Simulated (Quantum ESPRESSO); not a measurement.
# NaF (Fm-3m): a volume series of phonon spectra, part 3 of 8

Aim: how the vibrations of NaF shift with volume, and the expansion that follows.

Experimental results on record:
- volume expansion coefficient 95.1 1e-6/K and heat capacity C_P per formula unit 46.9 J/mol/K near room temperature (given in “High-Throughput Prediction of Finite-Temperature Properties using the Quasi-Harmonic Approximation”, 2016, arXiv:1603.06924)
- volume expansion coefficient 102.6 1e-6/K near room temperature (given in “Descriptors for thermal expansion in solids”, 2017, arXiv:1701.03966)

Quantum ESPRESSO 7.5; DFT PBEsol, scalar-relativistic, plane waves, GBRV ultrasoft pseudopotentials.

So far. Step 2 (A first coarse run): The start is under 0.18 GPa at this level and looks like an insulator or semiconductor on this mesh. Step 3 (Finding the static equilibrium): After the last step pw.x solved the final cell once more on a basis chosen for it, which moves the energy without moving the atoms.

**4. Ground state at this cell**

A tight ground state at this cell gives the energy of this member; its pressure is the stress at this cutoff, which can carry an offset from the finite basis.

File scf.in:

```
&CONTROL
  calculation = 'scf'
  prefix      = 'x'
  outdir      = './tmp'
  pseudo_dir  = './pseudo'
  tprnfor     = .true.
  tstress     = .true.
/
&SYSTEM
  ibrav       = 0
  nat         = 2
  ntyp        = 2
  ecutwfc     = 45.0
  ecutrho     = 270.0
  occupations = 'fixed'
  nbnd        = 10
/
&ELECTRONS
  conv_thr         = 1.0d-12
  mixing_beta      = 0.7
  electron_maxstep = 100
/
ATOMIC_SPECIES
 Na     22.9898  Na.upf
 F      18.9984  F.upf
CELL_PARAMETERS angstrom
     0.000000000    2.322601072    2.322601072
     2.322601072    0.000000000    2.322601072
     2.322601072    2.322601072    0.000000000
ATOMIC_POSITIONS crystal
 Na     0.000000000   0.000000000   0.000000000
 F      0.500000000   0.500000000   0.500000000
K_POINTS automatic
 6 6 6 0 0 0
```

Started as:

```bash
$ OMP_NUM_THREADS=1 mpirun -n 4 pw.x -nk 4 -in scf.in > scf.out
```

What it wrote:

```text
[banner, memory and clock lines left out]
Program PWSCF v.7.5

     Message from routine setup:
     using ibrav=0 with symmetry is DISCOURAGED, use correct ibrav instead

     G-vector sticks info

     bravais-lattice index     =            0
     lattice parameter (alat)  =       6.2071  a.u.
     unit-cell volume          =     169.1027 (a.u.)^3
     number of atoms/cell      =            2
     number of atomic types    =            2
     number of electrons       =        16.00
     number of Kohn-Sham states=           10
     kinetic-energy cutoff     =      45.0000  Ry
     charge density cutoff     =     270.0000  Ry
     scf convergence threshold =      1.0E-12
     mixing beta               =       0.7000
     number of iterations used =            8  plain     mixing
     Exchange-correlation= SLA  PW   PSX  PSC
                           (   1   4  10   8   0   0   0)

     celldm(1)=   6.207096  celldm(2)=   0.000000  celldm(3)=   0.000000
     celldm(4)=   0.000000  celldm(5)=   0.000000  celldm(6)=   0.000000

     crystal axes: (cart. coord. in units of alat)
               a(1) = (   0.000000   0.707107   0.707107 )
               a(2) = (   0.707107   0.000000   0.707107 )
               a(3) = (   0.707107   0.707107   0.000000 )

     reciprocal axes: (cart. coord. in units 2 pi/alat)
               b(1) = ( -0.707107  0.707107  0.707107 )
               b(2) = (  0.707107 -0.707107  0.707107 )
               b(3) = (  0.707107  0.707107 -0.707107 )

     PseudoPot. # 1 for Na read from file:
     ./pseudo/Na.upf
     Pseudo is Ultrasoft, Zval =  9.0
     Using radial grid of  819 points,  5 beta functions with:
                l(1) =   0
                l(2) =   0
                l(3) =   1
                l(4) =   1
                l(5) =   2
     Q(r) pseudized with  8 coefficients,  rinner =    1.250   1.250   1.250
                                                       1.250   1.250

     PseudoPot. # 2 for F  read from file:
     ./pseudo/F.upf
     Pseudo is Ultrasoft, Zval =  7.0
     Using radial grid of  799 points,  4 beta functions with:
                l(1) =   0
                l(2) =   0
                l(3) =   1
                l(4) =   1
     Q(r) pseudized with  8 coefficients,  rinner =    0.950   0.950   0.950

     atomic species   valence    mass     pseudopotential
     Na                9.00    22.98980     Na( 1.00)
     F                 7.00    18.99840     F ( 1.00)

     48 Sym. Ops., with inversion, found

   Cartesian axes

     site n.     atom                  positions (alat units)
         1        Na     tau(   1) = (   0.0000000   0.0000000   0.0000000  )
         2        F      tau(   2) = (   0.7071068   0.7071068   0.7071068  )

     number of k points=    16
                       cart. coord. in units 2pi/alat
        k(    1) = (   0.0000000   0.0000000   0.0000000), wk =   0.0092593
        k(    2) = (   0.1178511   0.1178511  -0.1178511), wk =   0.0740741
        k(    3) = (   0.2357023   0.2357023  -0.2357023), wk =   0.0740741
        k(    4) = (  -0.3535534  -0.3535534   0.3535534), wk =   0.0370370
        k(    5) = (   0.2357023   0.0000000  -0.0000000), wk =   0.0555556
        k(    6) = (   0.3535534   0.1178511  -0.1178511), wk =   0.2222222
        k(    7) = (  -0.2357023  -0.4714045   0.4714045), wk =   0.2222222
        k(    8) = (  -0.1178511  -0.3535534   0.3535534), wk =   0.2222222
        k(    9) = (   0.0000000  -0.2357023   0.2357023), wk =   0.1111111
        k(   10) = (   0.4714045   0.0000000  -0.0000000), wk =   0.0555556
        k(   11) = (  -0.1178511  -0.5892557   0.5892557), wk =   0.2222222
        k(   12) = (  -0.0000000  -0.4714045   0.4714045), wk =   0.1111111
        k(   13) = (  -0.7071068   0.0000000   0.0000000), wk =   0.0277778
        k(   14) = (  -0.2357023  -0.4714045   0.7071068), wk =   0.2222222
        k(   15) = (  -0.1178511  -0.3535534   0.5892557), wk =   0.2222222
        k(   16) = (  -0.7071068   0.2357023   0.0000000), wk =   0.1111111

     Dense  grid:    12627 G-vectors     FFT dimensions: (  36,  36,  36)

     Smooth grid:     6855 G-vectors     FFT dimensions: (  27,  27,  27)

     Initial potential from superposition of free atoms

     starting charge      15.9936, renormalised to      16.0000
     Starting wfcs are    9 randomized atomic wfcs +    1 random wfcs

     per-process dynamical memory:    15.8 Mb

     Self-consistent Calculation

     iteration #  1     ecut=    45.00 Ry     beta= 0.70
     Davidson diagonalization with overlap
     ethr =  1.00E-02,  avg # of iterations =  4.1

     total energy              =    -143.82835490 Ry
     estimated scf accuracy    <       0.19849919 Ry

     iteration #  2     ecut=    45.00 Ry     beta= 0.70
     Davidson diagonalization with overlap
     ethr =  1.24E-03,  avg # of iterations =  2.3

     total energy              =    -143.87086099 Ry
     estimated scf accuracy    <       0.22063835 Ry

     iteration #  3     ecut=    45.00 Ry     beta= 0.70
     Davidson diagonalization with overlap
     ethr =  1.24E-03,  avg # of iterations =  2.0

     total energy              =    -143.91530888 Ry
     estimated scf accuracy    <       0.00141750 Ry

     iteration #  4     ecut=    45.00 Ry     beta= 0.70
     Davidson diagonalization with overlap
     ethr =  8.86E-06,  avg # of iterations =  3.2

     total energy              =    -143.91550612 Ry
     estimated scf accuracy    <       0.00003520 Ry

     iteration #  5     ecut=    45.00 Ry     beta= 0.70
     Davidson diagonalization with overlap
     ethr =  2.20E-07,  avg # of iterations =  2.5

     total energy              =    -143.91551070 Ry
     estimated scf accuracy    <       0.00000208 Ry

     iteration #  6     ecut=    45.00 Ry     beta= 0.70
     Davidson diagonalization with overlap
     ethr =  1.30E-08,  avg # of iterations =  2.0

     total energy              =    -143.91551107 Ry
     estimated scf accuracy    <       0.00000040 Ry

     iteration #  7     ecut=    45.00 Ry     beta= 0.70
     Davidson diagonalization with overlap
     ethr =  2.49E-09,  avg # of iterations =  1.0

     total energy              =    -143.91551109 Ry
     estimated scf accuracy    <          7.0E-09 Ry

     iteration #  8     ecut=    45.00 Ry     beta= 0.70
     Davidson diagonalization with overlap
     ethr =  4.37E-11,  avg # of iterations =  2.0

     total energy              =    -143.91551109 Ry
     estimated scf accuracy    <          5.2E-10 Ry

     iteration #  9     ecut=    45.00 Ry     beta= 0.70
     Davidson diagonalization with overlap
     ethr =  3.23E-12,  avg # of iterations =  1.0

     total energy              =    -143.91551109 Ry
     estimated scf accuracy    <          2.8E-10 Ry

     iteration # 10     ecut=    45.00 Ry     beta= 0.70
     Davidson diagonalization with overlap
     ethr =  1.73E-12,  avg # of iterations =  2.0

     total energy              =    -143.91551109 Ry
     estimated scf accuracy    <          1.1E-12 Ry

     iteration # 11     ecut=    45.00 Ry     beta= 0.70
     Davidson diagonalization with overlap
     ethr =  1.00E-13,  avg # of iterations =  1.0

     End of self-consistent calculation

          k = 0.0000 0.0000 0.0000 (   869 PWs)   bands (ev):

   -46.1529 -18.3923 -18.1941 -18.1941 -18.1941   0.6520   0.6520   0.6520
     6.7702  19.4221

          k = 0.1179 0.1179-0.1179 (   881 PWs)   bands (ev):

   -46.1496 -18.6891 -18.1972 -18.1972 -17.8646   0.1593   0.5857   0.5857
     7.6983  16.9338

          k = 0.2357 0.2357-0.2357 (   854 PWs)   bands (ev):

   -46.1430 -18.9467 -18.2032 -18.2032 -17.5403  -0.6222   0.4557   0.4557
     9.6733  14.4233

          k =-0.3536-0.3536 0.3536 (   862 PWs)   bands (ev):

   -46.1396 -19.0384 -18.2063 -18.2063 -17.4147  -0.9533   0.3919   0.3919
    11.2142  12.9232

          k = 0.2357 0.0000-0.0000 (   877 PWs)   bands (ev):

   -46.1485 -18.6819 -18.2072 -18.2072 -17.8517   0.1020   0.5404   0.5404
     7.9830  16.7263

          k = 0.3536 0.1179-0.1179 (   863 PWs)   bands (ev):

   -46.1430 -18.8223 -18.2168 -18.2157 -17.6660  -0.4138   0.3822   0.4244
     9.5906  14.9527

          k =-0.2357-0.4714 0.4714 (   866 PWs)   bands (ev):

   -46.1386 -18.9267 -18.2311 -18.2165 -17.5193  -0.7565   0.1978   0.3533
    11.5442  13.3095

          k =-0.1179-0.3536 0.3536 (   858 PWs)   bands (ev):

   -46.1397 -18.9278 -18.2389 -18.2065 -17.5205  -0.6778   0.1861   0.3959
    10.9105  13.8947

          k = 0.0000-0.2357 0.2357 (   857 PWs)   bands (ev):

   -46.1452 -18.8278 -18.2223 -18.1968 -17.6740  -0.2620   0.3917   0.5121
     8.9450  15.5271

          k = 0.4714 0.0000-0.0000 (   866 PWs)   bands (ev):

   -46.1399 -18.6576 -18.2336 -18.2336 -17.8228  -0.5064   0.3356   0.3356
    10.6181  14.4792

          k =-0.1179-0.5893 0.5893 (   853 PWs)   bands (ev):

   -46.1366 -18.6270 -18.2789 -18.2368 -17.8056  -0.5614   0.0830   0.2781
    12.3996  13.7677

          k =-0.0000-0.4714 0.4714 (   866 PWs)   bands (ev):

   -46.1366 -18.7754 -18.2924 -18.2233 -17.6304  -0.3873  -0.2709   0.3071
    12.6241  13.7664

          k =-0.7071 0.0000 0.0000 (   846 PWs)   bands (ev):

   -46.1356 -18.3342 -18.2470 -18.2470 -18.1470  -0.6442   0.2415   0.2415
    13.5759  14.1118

          k =-0.2357-0.4714 0.7071 (   857 PWs)   bands (ev):

   -46.1387 -18.7971 -18.2531 -18.2272 -17.6437  -0.5348   0.1188   0.3112
    11.2374  14.1773

          k =-0.1179-0.3536 0.5893 (   866 PWs)   bands (ev):

   -46.1366 -18.7767 -18.2695 -18.2456 -17.6298  -0.4958  -0.0892   0.2331
    12.8320  13.3477

          k =-0.7071 0.2357 0.0000 (   870 PWs)   bands (ev):

   -46.1356 -18.5859 -18.3122 -18.2686 -17.7822  -0.4472  -0.0068   0.1153
    13.6068  13.6764

     highest occupied, lowest unoccupied level (ev):     0.6520    6.7702

!    total energy              =    -143.91551109 Ry
     estimated scf accuracy    <          2.1E-13 Ry

     The total energy is the sum of the following terms:
     one-electron contribution =     -87.00917866 Ry
     hartree contribution      =      50.08972285 Ry
     xc contribution           =     -23.45480904 Ry
     ewald contribution        =     -83.54124623 Ry

     convergence has been achieved in  11 iterations

     Forces acting on atoms (cartesian axes, Ry/au):

     atom    1 type  1   force =    -0.00000000   -0.00000000    0.00000000
     atom    2 type  2   force =     0.00000000    0.00000000   -0.00000000

     Total force =     0.000000     Total SCF correction =     0.000000

     Computing stress (Cartesian axis) and pressure

          total   stress  (Ry/bohr**3)                   (kbar)     P=        0.01
   0.00000007   0.00000000  -0.00000000            0.01        0.00       -0.00
   0.00000000   0.00000007   0.00000000            0.00        0.01        0.00
  -0.00000000   0.00000000   0.00000007           -0.00        0.00        0.01

     XML data file, charge density, pseudopotentials, collected wavefunctions
```

It took 2.8 s on 4 MPI ranks of Arm Neoverse N1, shared host.

On a basis chosen for the relaxed cell the pressure is 0.001 GPa, small enough for phonons.

(Continued in part 4 of 8.)

[Logs are printed without paths, hosts, clocks, repeated set-up lines and the standing remarks that a program may print on its own settings, such as how far it seeks lower states.]

[Hosts, paths, dates, database ids (printed as entryN), source tags and the programs' standing remarks are cut or masked in the printed files.]

[A step with changed settings may run another functional than the one named; its input shows which.]

[Of the runs on displaced cells, only some may be shown.]
